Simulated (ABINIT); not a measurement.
# How slowly RPA converges: KIO3 (R3), part 2 of 2

Aim: the RPA correlation energy of KIO3 (R3) as bands and response cutoff rise.

ABINIT 10.8.3; PBEsol and many-body steps on it, plane waves.

So far. Step 2 (Empty states on the mesh, 2×2×2 mesh, 320 bands): On this mesh the gap is 2.457 eV. Step 3 (RPA energy: 2×2×2 mesh, 62 bands, screening to 43.5 eV): Local fields lower ε∞ by 14 %. On a Γ-centred mesh this coarse the value itself is usually too large, while a short band sum pulls it down.

## Step 5: RPA energy: 2×2×2 mesh, 196 bands, screening to 108.8 eV

Level of this step: RPA screening on PBEsol, plane waves, norm-conserving pseudopotentials (ABINIT).

The input, run.abi:

```
acell 3*1.0 Angstrom
rprim 
  3.155098949409 1.821597227778 2.678999402088
  -3.155098949409 1.821597227778 2.678999402088
  0.000000000000 -3.643194455506 2.678999402123
ntypat 3
znucl 19 53 8
natom 5
typat 1 2 3 3 3
xred 
  0.505789000000 0.505789000000 0.505789000000
  0.004742000000 0.004742000000 0.004742000000
  0.599984000000 0.035378000000 0.057337000000
  0.035378000000 0.057337000000 0.599984000000
  0.057337000000 0.599984000000 0.035378000000
pp_dirpath "pseudos"
pseudos "K.upf, I.upf, O.upf"
ecut 36
ngkpt 2 2 2
nshiftk 1
shiftk 0 0 0
kptopt 1
chksymbreak 0
istwfk *1
occopt 1
irdwfk 1
optdriver 3
nband 196
ecuteps 4
inclvkb 2
awtr 1
symchi 1
gwcalctyp 1
nfreqre 0
nfreqim 8
gwrpacorr 1
indata_prefix "in"
outdata_prefix "out"
tmpdata_prefix "tmp"
```

Launch:

```
$ OMP_NUM_THREADS=1 mpirun -n 4 abinit run.abi > log
```

Numbers of over 12 decimals in the logs are rounded to 6 here.

Log:

```text
.Version 10.8.3 of ABINIT. v10.8.2 released Aug 2026.

 Symmetries : space group R3 (#146); Bravais hR (rhombohedral)
[... echo of the input left out ...]
== DATASET  1 ==================================================================
-   mpi_nproc: 4, omp_nthreads: 1 (-1 if OMP is not activated)

--- !DatasetInfo
iteration_state: {dtset: 1, }
dimensions: {natom: 5, nkpt: 4, mband: 196, nsppol: 1, nspinor: 1, nspden: 1, mpw: 6433, }
cutoff_energies: {ecut:  36.0, pawecutdg:  -1.0, }
[...]
[... chi0 elements left out ...]
  [... further frequencies ...]

 For q-point:  0.000010 0.000020 0.000030
  dielectric constant =   4.3034
  dielectric constant without local fields =   5.0921

  Average fulfillment of the sum rule on Im[epsilon] for q-point    1 :     74.99  [%]
[... wings left out ...]
  q-point number  2        q = ( 0.500000, 0.000000, 0.000000) [r.l.u.]
--------------------------------------------------------------------------------
[... chi0 elements left out ...]
  [... further frequencies ...]

  Average fulfillment of the sum rule on Im[epsilon] for q-point    2 :     79.49  [%]

 [... 2 further q-points ...]
```

The job ended after 61 s (4 MPI ranks of Intel Xeon Platinum 8259CL at 2.50GHz (Skylake/Cascade Lake), shared host; peak memory 1.1 GiB).

This step gave:

```yaml
eps_infinity_with_local_fields_on_this_mesh_along_the_program_s_q_direction: 4.303
the_same_without_local_fields: 5.092
plasma_frequency: 22.53 eV
plane_waves_in_the_screening_matrix: 251
rpa_correlation_energy: -34.80 eV
```

## Step 6: RPA energy: 2×2×2 mesh, 292 bands, screening to 144.2 eV

run.abi, as its differences from that of step 5:

```diff
@@ -27,4 +27,4 @@
 optdriver 3
-nband 196
-ecuteps 4
+nband 292
+ecuteps 5.3
 inclvkb 2
```

Log:

```text
.Version 10.8.3 of ABINIT. v10.8.2 released Aug 2026.

 Symmetries : space group R3 (#146); Bravais hR (rhombohedral)
[... echo of the input left out ...]
== DATASET  1 ==================================================================
-   mpi_nproc: 4, omp_nthreads: 1 (-1 if OMP is not activated)

--- !DatasetInfo
iteration_state: {dtset: 1, }
dimensions: {natom: 5, nkpt: 4, mband: 292, nsppol: 1, nspinor: 1, nspden: 1, mpw: 6433, }
cutoff_energies: {ecut:  36.0, pawecutdg:  -1.0, }
[...]
[... chi0 elements left out ...]
  [... further frequencies ...]

 For q-point:  0.000010 0.000020 0.000030
  dielectric constant =   4.2884
  dielectric constant without local fields =   5.0939

  Average fulfillment of the sum rule on Im[epsilon] for q-point    1 :     82.32  [%]
[... wings left out ...]
  q-point number  2        q = ( 0.500000, 0.000000, 0.000000) [r.l.u.]
--------------------------------------------------------------------------------
[... chi0 elements left out ...]
  [... further frequencies ...]

  Average fulfillment of the sum rule on Im[epsilon] for q-point    2 :     85.58  [%]

 [... 2 further q-points ...]
```

Run time: 2 min. Hardware: 4 MPI ranks; peak memory 1.3 GiB.

This step gave:

```yaml
eps_infinity_with_local_fields_on_this_mesh_along_the_program_s_q_direction: 4.288
the_same_without_local_fields: 5.094
plasma_frequency: 22.53 eV
plane_waves_in_the_screening_matrix: 365
rpa_correlation_energy: -40.17 eV
```

## Step 7: RPA energy: 2×2×2 mesh, 114 bands, screening to 136.1 eV, 2 frequencies

run.abi, as its differences from that of step 6:

```diff
@@ -27,4 +27,4 @@
 optdriver 3
-nband 292
-ecuteps 5.3
+nband 114
+ecuteps 5
 inclvkb 2
@@ -34,3 +34,3 @@
 nfreqre 0
-nfreqim 8
+nfreqim 2
 gwrpacorr 1
```

Log:

```text
.Version 10.8.3 of ABINIT. v10.8.2 released Aug 2026.

 Symmetries : space group R3 (#146); Bravais hR (rhombohedral)
[... echo of the input left out ...]
== DATASET  1 ==================================================================
-   mpi_nproc: 4, omp_nthreads: 1 (-1 if OMP is not activated)

--- !DatasetInfo
iteration_state: {dtset: 1, }
dimensions: {natom: 5, nkpt: 4, mband: 114, nsppol: 1, nspinor: 1, nspden: 1, mpw: 6433, }
cutoff_energies: {ecut:  36.0, pawecutdg:  -1.0, }
[...]
[... chi0 elements left out ...]
  [... further frequencies ...]

 For q-point:  0.000010 0.000020 0.000030
  dielectric constant =   4.2805
  dielectric constant without local fields =   5.0846

  Average fulfillment of the sum rule on Im[epsilon] for q-point    1 :     60.05  [%]
[... wings left out ...]
  q-point number  2        q = ( 0.500000, 0.000000, 0.000000) [r.l.u.]
--------------------------------------------------------------------------------
[... chi0 elements left out ...]
  [... further frequencies ...]

  Average fulfillment of the sum rule on Im[epsilon] for q-point    2 :     67.16  [%]

 [... 2 further q-points ...]
```

Run time: 39 s. Hardware: 4 MPI ranks; peak memory 0.85 GiB; 2.6 min of CPU time.

Numbers from this step:

- ε∞ with local fields, on this mesh, along the program's q direction: 4.280
- the same without local fields: 5.085
- plasma frequency: 22.53 eV
- plane waves in the screening matrix: 347
- RPA correlation energy: -30.72 eV

## Step 8: The rungs together

Times are wall times on 4 MPI ranks of Intel Xeon Platinum 8259CL at 2.50GHz (Skylake/Cascade Lake), shared host, good to a factor of about two.

```
bands  cutoff (eV)  plane waves  frequencies  E_c (eV/atom)   time
   62         43.5           63            8         -3.096   14 s
  114         70.7          123            8         -5.005   24 s
  196        108.8          251            8         -6.961   61 s
  292        144.2          365            8         -8.034  2 min
  114        136.1          347            2         -6.143   39 s
```

## Step 9: Results

- 2×2×2 mesh, 62 bands, screening to 43.5 eV: -3.096 eV/atom
- 2×2×2 mesh, 114 bands, screening to 70.7 eV: -5.005 eV/atom
- 2×2×2 mesh, 196 bands, screening to 108.8 eV: -6.961 eV/atom
- 2×2×2 mesh, 292 bands, screening to 144.2 eV: -8.034 eV/atom
- limit by the two highest rungs: -10.08 eV/atom

What this shows: Rows off the diagonal of bands and cutoff are checks and stay out of the ladder. The energy is still falling: −1.074 eV/atom over the last rung. A line in cutoff^(−3/2) puts the limit near -10.08 eV/atom, 25 % beyond the top rung; the pair below gives -9.11, so the estimate is rough. The value holds the valence electrons of these pseudopotentials alone, on one mesh; differences between structures converge far faster than the total.

[Paths, hosts, dates, memory and timing lines, banners, echoed tables and standing remarks are left out of the program output.]

[Logs are printed without paths, hosts, clocks, repeated set-up lines and the standing remarks that a program may print on its own settings, such as how far it seeks lower states.]

[Runs of the session that timed out or met a known fault of the program may be left out.]

[Hosts, paths, dates, database ids (printed as entryN), source tags and the programs' standing remarks are cut or masked in the printed files.]

[G0W0 gaps are taken among the corrected bands and points alone; a level outside them can change the order at an edge.]

[Where the unnamed code stands beside ABINIT at settings called matched, ABINIT's density can come from a denser mesh and the files from another edition; pairs whose starting gaps differed by over 0.03 eV were left out, so agreement reads better than it is.]
